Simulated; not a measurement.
## GaN (F-43m): ε0 across the axis, mean against strain, fitted and tested on a withheld row

System: GaN (F-43m), 1 N and 1 Ga in the cell. From the study “GaN (F-43m): modes against biaxial strain in the (111) plane”.

Method: DFT PBE, scalar-relativistic, plane waves, PAW; PAW set soft_1. Settings shared by all rows: cutoff 420 eV. Only the zone centre was solved, so an instability at another wavevector cannot show here.

Stress is positive in compression; energies are extrapolated to zero smearing, and E0 is that at rest; the axis is the normal of the plane; the edges not held and the atoms are relaxed in each cell.

Computed values, one withheld:

| strain (%) | ε0 across the axis, mean |
| --- | --- |
| -4 | 9.705 |
| -3 | 9.954 |
| -2 | 10.250 |
| -1 | 10.599 |
| 0 | 11.000 |
| 1 | ? |
| 2 | 12.003 |
| 3 | 12.616 |
| 4 | 13.315 |

Q: What ε0 across the axis, mean should the row at strain = 1 % hold? Fit a suitable law to the other rows.

**Law.** No simple law fixes how ε0 follows the strain; it is smooth while the state stays the same, so a cubic is fitted. In symbols, ε0 = c0 + c1 x + c2 x² + c3 x³, x in %.

**Fit.** Least squares on 8 rows gives c0 = 10.9998, c1 = 0.43364, c2 = 0.031834 and c3 = 0.001103.

| strain (%) | computed | fit | computed − fit |
| --- | --- | --- | --- |
| -4 | 9.705 | 9.7040 | 0.0010 |
| -3 | 9.954 | 9.9556 | -0.0016 |
| -2 | 10.250 | 10.2510 | -0.0010 |
| -1 | 10.599 | 10.5969 | 0.0021 |
| 0 | 11.000 | 10.9998 | 0.0002 |
| 2 | 12.003 | 12.0032 | -0.0002 |
| 3 | 12.616 | 12.6170 | -0.0010 |
| 4 | 13.315 | 13.3143 | 0.0007 |

At zero strain ε0 changes by 3.94 % for each percent of strain.

**Prediction.** At strain = 1 % the law predicts 11.4664. The computed value is 11.468, 0.0016 above the prediction (under 0.1 % of it). The row lies between fitted rows, so this is an interpolation. The miss is 1.4 times the rms residual of the fit, 0.0012.

Wall times in the study that this comes from, which may hold more runs than are used here (PBE, GaN, 2 atoms, cutoff 420 eV), all on 4 threads of Arm Neoverse V2, shared host:

| run | k-mesh | runs | wall time |
| --- | --- | --- | --- |
| cell relaxation | 10×10×10 | 1 | 3.2 s |
| cell relaxation | 16×16×16 | 9 | 2.5 to 20 s each |
| DFPT phonons | 16×16×16 | 9 | 37 to 52 s each |

[Hosts, paths, dates, database ids (printed as entryN), source tags and the programs' standing remarks are cut or masked in the printed files.]
